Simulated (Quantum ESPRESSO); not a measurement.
# Monolayer T-TaSe2: surface electronic structure, part 6 of 7

How far below the vacuum do the levels of monolayer T-TaSe2 lie, and where along the normal do they sit? The plain 1×1 cell leaves out the charge-density wave that the real sheet forms. Spin–orbit coupling is left out of the bands unless a step names it.

Quantum ESPRESSO 7.5; DFT, PBEsol, plane waves, ultrasoft GBRV pseudopotentials, scalar-relativistic.

So far, work function, upper face (eV): step 5 (planar potential and vacuum level) 4.70.

### Step 8. Maps in the surface zone

The bands are solved at chosen points on the fixed potential, and their plane-wave coefficients give each state's share by layer.

The input, bands.in:

```
&control
  calculation = 'bands'
  prefix = 'pes'
  outdir = './tmp'
  pseudo_dir = './pp'
  verbosity = 'high'
/
&system
  ibrav = 0
  nat = 3
  ntyp = 2
  ecutwfc = 40.0
  ecutrho = 200.0
  occupations = 'smearing'
  nbnd = 21
  smearing = 'fd'
  degauss = 0.00367
  nspin = 2
  starting_magnetization(2) = -0.046
/
&electrons
  conv_thr = 3e-09
  mixing_beta = 0.3
  electron_maxstep = 120
  mixing_mode = 'local-TF'
  diago_full_acc = .true.
/
ATOMIC_SPECIES
Se 78.9710 se_pbesol_v1.uspp.F.UPF
Ta 180.9479 ta_pbesol_v1.uspp.F.UPF
CELL_PARAMETERS angstrom
 3.492970690 0.000000000 0.000000000
 -1.746485350 3.024999940 0.000000000
 0.000000000 0.000000000 18.269612950
ATOMIC_POSITIONS crystal
Se 0.666666670 0.333333330 0.588869380
Ta 0.000000000 0.000000000 0.500002330
Se 0.333333330 0.666666670 0.411138310
K_POINTS crystal
121
 0.28397050 -0.26208470 0.00000000 1
 0.35557340 -0.29788620 0.00000000 1
 0.42717640 -0.33368770 0.00000000 1
 0.49877930 -0.36948910 0.00000000 1
 -0.42961770 -0.40529060 0.00000000 1
 -0.35801480 -0.44109210 0.00000000 1
 ! [... 113 more points ...]
 -0.07160300 0.03580150 0.00000000 1
 0.00000000 0.00000000 0.00000000 1
```

Launch:

```bash
$ OMP_NUM_THREADS=1 mpirun -n 8 pw.x -nk 8 -in bands.in > bands.out
```

The log of the run:

```text
[banner, memory and clock lines left out]
Program PWSCF v.7.5 starts

          URL

     Atomic positions and unit cell read from directory:
     ./tmp/pes.save/

     Message from routine setup:
     using ibrav=0 with symmetry is DISCOURAGED, use correct ibrav instead

     G-vector sticks info

     bravais-lattice index     =            0
     lattice parameter (alat)  =       6.6008  a.u.
     unit-cell volume          =    1302.7055 (a.u.)^3
     number of atoms/cell      =            3
     number of atomic types    =            2
     number of electrons       =        25.00
     number of Kohn-Sham states=           21
     kinetic-energy cutoff     =      40.0000  Ry
     charge density cutoff     =     200.0000  Ry
     Exchange-correlation= SLA  PW   PSX  PSC
                           (   1   4  10   8   0   0   0)

     celldm(1)=   6.600758  celldm(2)=   0.000000  celldm(3)=   0.000000
     celldm(4)=   0.000000  celldm(5)=   0.000000  celldm(6)=   0.000000

     crystal axes: (cart. coord. in units of alat)
               a(1) = (   1.000000   0.000000   0.000000 )
               a(2) = (  -0.500000   0.866025   0.000000 )
               a(3) = (   0.000000   0.000000   5.230394 )

     reciprocal axes: (cart. coord. in units 2 pi/alat)
               b(1) = (  1.000000  0.577351 -0.000000 )
               b(2) = (  0.000000  1.154701  0.000000 )
               b(3) = (  0.000000 -0.000000  0.191190 )

     PseudoPot. # 1 for Se read from file:
     ./pp/se_pbesol_v1.uspp.F.UPF
     Pseudo is Ultrasoft + core correction, Zval =  6.0
     Generated by new atomic code, or converted to UPF format
     Using radial grid of  877 points,  6 beta functions with:
                l(1) =   0
                l(2) =   0
                l(3) =   1
                l(4) =   1
                l(5) =   2
                l(6) =   2
     Q(r) pseudized with  8 coefficients,  rinner =    1.300   1.300   1.300
                                                       1.300   1.300

     PseudoPot. # 2 for Ta read from file:
     ./pp/ta_pbesol_v1.uspp.F.UPF
     Pseudo is Ultrasoft + core correction, Zval = 13.0
     Generated by new atomic code, or converted to UPF format
     Using radial grid of  921 points,  7 beta functions with:
                l(1) =   0
                l(2) =   0
                l(3) =   1
                l(4) =   1
                l(5) =   2
                l(6) =   2
                l(7) =   3
     Q(r) pseudized with  6 coefficients,  rinner =    1.300   1.300   1.300
                                                       1.300   1.300   1.300
                                                       1.300

     atomic species   valence    mass     pseudopotential
     Se                6.00    78.97100     Se( 1.00)
     Ta               13.00   180.94790     Ta( 1.00)

     Starting magnetic structure
     atomic species   magnetization
     Se              0.000
     Ta             -0.046

     12 Sym. Ops., with inversion, found

                                    s                        frac. trans.

      isym =  1     identity

 cryst.   s( 1) = (     1          0          0      )
                  (     0          1          0      )
                  (     0          0          1      )

 cart.    s( 1) = (  1.0000000  0.0000000  0.0000000 )
                  (  0.0000000  1.0000000  0.0000000 )
                  (  0.0000000  0.0000000  1.0000000 )

      isym =  2     180 deg rotation - cart. axis [1,0,0]

 cryst.   s( 2) = (     1          0          0      )
                  (    -1         -1          0      )
                  (     0          0         -1      )

 cart.    s( 2) = (  1.0000000  0.0000000  0.0000000 )
                  (  0.0000000 -1.0000000  0.0000000 )
                  (  0.0000000  0.0000000 -1.0000000 )

      isym =  3     120 deg rotation - cryst. axis [0,0,1]

 cryst.   s( 3) = (     0          1          0      )
                  (    -1         -1          0      )
                  (     0          0          1      )

 cart.    s( 3) = ( -0.5000000 -0.8660258  0.0000000 )
                  (  0.8660250 -0.5000000  0.0000000 )
                  (  0.0000000  0.0000000  1.0000000 )

      isym =  4     120 deg rotation - cryst. axis [0,0,-1]

 cryst.   s( 4) = (    -1         -1          0      )
                  (     1          0          0      )
                  (     0          0          1      )

 cart.    s( 4) = ( -0.5000000  0.8660258  0.0000000 )
                  ( -0.8660250 -0.5000000  0.0000000 )
                  (  0.0000000  0.0000000  1.0000000 )

      isym =  5     180 deg rotation - cryst. axis [0,1,0]

 cryst.   s( 5) = (    -1         -1          0      )
[...]
cart.    s( 5) = ( -0.5000000 -0.8660258  0.0000000 )
[...]
isym =  6     180 deg rotation - cryst. axis [1,1,0]

 cryst.   s( 6) = (     0          1          0      )
[...]
cart.    s( 6) = ( -0.5000000  0.8660258  0.0000000 )
[...]
isym =  7     inversion

 cryst.   s( 7) = (    -1          0          0      )
[...]
cart.    s( 7) = ( -1.0000000 -0.0000000  0.0000000 )
[...]
isym =  8     inv. 180 deg rotation - cart. axis [1,0,0]

 cryst.   s( 8) = (    -1          0          0      )
[...]
cart.    s( 8) = ( -1.0000000 -0.0000000  0.0000000 )
[...]
isym =  9     inv. 120 deg rotation - cryst. axis [0,0,1]

 cryst.   s( 9) = (     0         -1          0      )
[...]
cart.    s( 9) = (  0.5000000  0.8660258  0.0000000 )
[...]
isym = 10     inv. 120 deg rotation - cryst. axis [0,0,-1]

 cryst.   s(10) = (     1          1          0      )
[...]
cart.    s(10) = (  0.5000000 -0.8660258  0.0000000 )
[...]
isym = 11     inv. 180 deg rotation - cryst. axis [0,1,0]

 cryst.   s(11) = (     1          1          0      )
                  (     0         -1          0      )
                  (     0          0          1      )

 cart.    s(11) = (  0.5000000  0.8660258  0.0000000 )
                  (  0.8660250 -0.5000000  0.0000000 )
                  (  0.0000000  0.0000000  1.0000000 )

      isym = 12     inv. 180 deg rotation - cryst. axis [1,1,0]

 cryst.   s(12) = (     0         -1          0      )
                  (    -1          0          0      )
                  (     0          0          1      )

 cart.    s(12) = (  0.5000000 -0.8660258  0.0000000 )
                  ( -0.8660250 -0.5000000  0.0000000 )
                  (  0.0000000  0.0000000  1.0000000 )

[...]
4.4747   5.8030   6.0867   6.4210   6.8786

          k = 0.4272-0.1387 0.0000 (  5552 PWs)   bands (ev):

   -68.5198 -35.1148 -35.0037 -34.8991 -13.0436 -12.7278  -5.5130  -4.5116
    -3.6410  -3.1653  -2.1962  -2.1005  -0.0207   1.9263   2.6594   3.8874
     4.8908   5.5040   6.1554   6.8238   7.3876

          k = 0.4988-0.1387 0.0000 (  5555 PWs)   bands (ev):

   -68.5190 -35.1261 -35.0166 -34.8951 -12.9133 -12.5860  -5.7744  -4.5076
    -3.5505  -3.2585  -2.5603  -2.3171   0.2013   2.0869   2.7059   3.8409
     4.8896   5.6880   6.1172   7.4667   7.8739

          k =-0.4296-0.7160 0.0000 (  5550 PWs)   bands (ev):

   -68.5186 -35.1262 -35.0294 -34.8929 -12.8346 -12.5173  -5.7937  -4.5094
    -3.5773  -3.2682  -2.9478  -2.4187   0.4233   2.2530   2.5009   3.8157
     4.7522   6.0604   6.1983   7.8931   8.2852

          k =-0.3580-0.7160 0.0000 (  5548 PWs)   bands (ev):

   -68.5186 -35.1179 -35.0396 -34.8926 -12.7838 -12.5545  -5.5862  -4.5529
    -3.6492  -3.2598  -3.2008  -2.4982   0.7023   2.0003   2.4847   3.6763
     4.8907   6.1423   6.5598   7.6232   8.3211

          k =-0.2864-0.7160 0.0000 (  5569 PWs)   bands (ev):

   -68.5188 -35.1091 -35.0419 -34.8938 -12.7529 -12.6737  -5.3018  -4.6106
    -3.7013  -3.3201  -3.2523  -2.4592   1.0303   1.5032   2.6069   3.4643
     5.1240   6.1966   6.9705   7.1880   7.8522

          k =-0.2148 0.4387 0.0000 (  5575 PWs)   bands (ev):

   -68.5192 -35.1076 -35.0314 -34.8958 -12.8281 -12.7361  -5.2414  -4.5979
    -3.5019  -3.3855  -3.2195  -2.2881   0.9074   1.4431   2.6791   3.3959
     5.1272   6.2507   6.8942   7.0237   7.5503

          k =-0.1432 0.4387 0.0000 (  5567 PWs)   bands (ev):

[...]
4.9975   5.8573   6.4915   6.9701   7.4648

          k =-0.0716 0.4387 0.0000 (  5551 PWs)   bands (ev):

[...]
4.8366   5.3719   6.0084   6.7620   7.3266

          k = 0.0000 0.4387 0.0000 (  5530 PWs)   bands (ev):

[...]
4.5777   5.1328   5.7100   6.6785   7.2315

          k = 0.2840-0.0671 0.0000 (  5558 PWs)   bands (ev):

[...]
4.0469   5.4023   5.8702   6.3418   7.0404

          k = 0.3556-0.0671 0.0000 (  5558 PWs)   bands (ev):

[...]
4.3927   5.9276   6.3302   6.6372   6.9279

          k = 0.4272-0.0671 0.0000 (  5565 PWs)   bands (ev):

[...]
4.8806   6.1588   6.5156   6.8971   7.2800

          k = 0.4988-0.0671 0.0000 (  5569 PWs)   bands (ev):

[...]
5.0991   6.0731   6.7167   7.1844   7.6815

          k =-0.4296-0.6444 0.0000 (  5552 PWs)   bands (ev):

[...]
4.8965   6.1491   6.8140   7.6235   8.4083

          k =-0.3580-0.6444 0.0000 (  5568 PWs)   bands (ev):

[...]
k =-0.2864-0.6444 0.0000 (  5564 PWs)   bands (ev):

[...]
k =-0.2148-0.6444 0.0000 (  5558 PWs)   bands (ev):

[...]
k =-0.1432-0.6444 0.0000 (  5553 PWs)   bands (ev):

[...]
k =-0.0716 0.5103 0.0000 (  5557 PWs)   bands (ev):

[...]
k = 0.0000 0.5103 0.0000 (  5558 PWs)   bands (ev):

[...]
k = 0.2840 0.0045 0.0000 (  5561 PWs)   bands (ev):

[...]
k = 0.3556 0.0045 0.0000 (  5559 PWs)   bands (ev):

[...]
k = 0.4272 0.0045 0.0000 (  5575 PWs)   bands (ev):

[...]
k = 0.4988 0.0045 0.0000 (  5577 PWs)   bands (ev):

[...]
k =-0.4296-0.5728 0.0000 (  5567 PWs)   bands (ev):

[...]
k =-0.3580-0.5728 0.0000 (  5547 PWs)   bands (ev):

[...]
k =-0.2864-0.5728 0.0000 (  5565 PWs)   bands (ev):

[...]
k =-0.2148-0.5728 0.0000 (  5546 PWs)   bands (ev):

[...]
k =-0.1432-0.5728 0.0000 (  5553 PWs)   bands (ev):

[...]
k =-0.0716-0.5728 0.0000 (  5546 PWs)   bands (ev):

[...]
k = 0.0000-0.5728 0.0000 (  5542 PWs)   bands (ev):

[...]
k = 0.2840 0.0761 0.0000 (  5556 PWs)   bands (ev):

[...]
k = 0.3556 0.0761 0.0000 (  5556 PWs)   bands (ev):

[...]
k = 0.4272 0.0761 0.0000 (  5563 PWs)   bands (ev):

[...]
k = 0.4988 0.0761 0.0000 (  5571 PWs)   bands (ev):

[...]
k =-0.4296-0.5012 0.0000 (  5554 PWs)   bands (ev):

[...]
k =-0.3580-0.5012 0.0000 (  5564 PWs)   bands (ev):

[...]
k = 0.0000-0.5012 0.0000 (  5558 PWs)   bands (ev):

[...]
k = 0.2840 0.1477 0.0000 (  5563 PWs)   bands (ev):

[...]
k = 0.3556 0.1477 0.0000 (  5553 PWs)   bands (ev):

[...]
k = 0.4272 0.1477 0.0000 (  5554 PWs)   bands (ev):

[...]
k = 0.4988 0.1477 0.0000 (  5561 PWs)   bands (ev):

[...]
k = 0.0000-0.4296 0.0000 (  5528 PWs)   bands (ev):

[...]
k = 0.2840 0.2193 0.0000 (  5561 PWs)   bands (ev):

[...]
k = 0.3556 0.2193 0.0000 (  5525 PWs)   bands (ev):

[...]
k = 0.0000-0.3580 0.0000 (  5554 PWs)   bands (ev):

[...]
k = 0.0000-0.2864 0.0000 (  5566 PWs)   bands (ev):

[...]
k = 0.4988 0.3625 0.0000 (  5550 PWs)   bands (ev):

[...]
k =-0.1432-0.2148 0.0000 (  5579 PWs)   bands (ev):

[...]
k =-0.0716-0.2148 0.0000 (  5590 PWs)   bands (ev):

[...]
k = 0.0000-0.2148 0.0000 (  5583 PWs)   bands (ev):

[...]
k = 0.2840 0.4341 0.0000 (  5571 PWs)   bands (ev):

[...]
k = 0.3556 0.4341 0.0000 (  5550 PWs)   bands (ev):

[...]
k = 0.4272 0.4341 0.0000 (  5548 PWs)   bands (ev):

[...]
k = 0.4988 0.4341 0.0000 (  5561 PWs)   bands (ev):

[...]
k =-0.4296-0.1432 0.0000 (  5550 PWs)   bands (ev):

[...]
k =-0.3580-0.1432 0.0000 (  5551 PWs)   bands (ev):

[...]
4.4923   5.7517   6.1074   6.4013   6.8860

          k =-0.2864-0.1432 0.0000 (  5567 PWs)   bands (ev):

[...]
4.3484   5.6089   5.9521   6.3638   6.7001

          k =-0.2148-0.1432 0.0000 (  5583 PWs)   bands (ev):

[...]
4.2530   5.1784   5.6165   6.1174   6.9768

          k =-0.1432-0.1432 0.0000 (  5595 PWs)   bands (ev):

[...]
4.0886   4.8496   5.2980   5.7584   7.1579

          k =-0.0716-0.1432 0.0000 (  5617 PWs)   bands (ev):

[...]
-2.8800  -1.6717  -1.6084  -0.9679   0.4344   1.1503   1.4060   3.5298
     4.0735   4.6338   5.0864   5.4909   6.7871

          k = 0.0000-0.1432 0.0000 (  5603 PWs)   bands (ev):

   -68.5250 -34.9850 -34.9642 -34.9277 -14.1793 -13.1400  -5.4632  -3.6300
    -2.8752  -1.6832  -1.4801  -0.7171   0.3039   1.2235   1.2674   3.5061
     4.2451   4.5428   5.0088   5.3845   6.5739

          k = 0.2840 0.5057 0.0000 (  5561 PWs)   bands (ev):

   -68.5184 -35.1043 -35.0601 -34.8916 -12.6677 -12.6018  -5.2352  -4.6377
    -4.1407  -3.3009  -3.0875  -2.7251   1.2879   1.5350   2.3467   3.7000
     4.8963   6.0870   7.3380   7.4770   8.4835

          k = 0.3556 0.5057 0.0000 (  5569 PWs)   bands (ev):

   -68.5183 -35.1058 -35.0618 -34.8911 -12.6803 -12.5518  -5.3113  -4.6039
    -4.1729  -3.2293  -3.1469  -2.7379   1.1125   1.9257   2.1253   3.8555
     4.7126   6.0873   7.1595   7.8955   8.6987

          k = 0.4272 0.5057 0.0000 (  5554 PWs)   bands (ev):

   -68.5185 -35.1135 -35.0475 -34.8921 -12.7432 -12.5586  -5.4797  -4.5764
[... further rows ...]
```

Wall time 1.8 min (8 MPI ranks of Arm Neoverse V2, shared host); 14 min of CPU time.

A(k, E = +0.00 eV), top over kx and ky. Zero: Fermi level; centre [0, 0, 0]; axes [1, 0, 0], [0, 1, 0].

Ten even steps from '0' (0.00 eV⁻¹) to '9' (2.40 eV⁻¹):
```
000110002000200011000
180000009000900000081
000000005000500000000
031000009000900000130
000030002000200030000
000003000000000300000
100000000000000000001
060000001707100000060
001100005070500001100
000006004111400600000
000000000040000000000
000006004111400600000
001100005070500001100
060000001707100000060
100000000000000000001
000003000000000300000
000030002000200030000
031000009000900000130
000000005000500000000
180000009000900000081
000110002000200011000
```
Columns: kx (Å⁻¹) from -1.29 to 1.29; rows upwards: ky (Å⁻¹) from -1.29 to 1.29.

A(k, E = -0.50 eV), top over kx and ky. Zero: Fermi level; centre [0, 0, 0]; axes [1, 0, 0], [0, 1, 0].

Ten even steps from '0' (0.00 eV⁻¹) to '9' (2.46 eV⁻¹):
```
150000000909000000051
000000000303000000000
000000000202000000000
000000000303000000000
011000000909000000110
300020000101000020003
090005000060000500090
001100100000001001100
000013110000011310000
000000000050000000000
000000000303000000000
000000000050000000000
000013110000011310000
001100100000001001100
090005000060000500090
300020000101000020003
011000000909000000110
000000000303000000000
000000000202000000000
000000000303000000000
150000000909000000051
```
Columns: kx (Å⁻¹) from -1.29 to 1.29; rows upwards: ky (Å⁻¹) from -1.29 to 1.29.

Levels are drawn here with a half width of 0.05 eV, so heights of A(k,E) don't compare between steps with other widths.

In the map at +0.00 eV the intensity peaks 0.94 Å⁻¹ from the map's centre (the map runs past the first zone), and 12 % of the points pass 30 % of that peak; the grid step of 0.13 Å⁻¹ is coarse against sharp contours.

(Part 6 of 7 ends here.)

[Logs are printed without paths, hosts, clocks, repeated set-up lines and the standing remarks that a program may print on its own settings, such as how far it seeks lower states.]

[Hosts, paths, dates, database ids (printed as entryN), source tags and the programs' standing remarks are cut or masked in the printed files.]

[Maps of the electrostatic potential energy from the unnamed code leave out the sawtooth potential of an applied field or a dipole correction, so their vacuum need not be flat; work functions include it.]
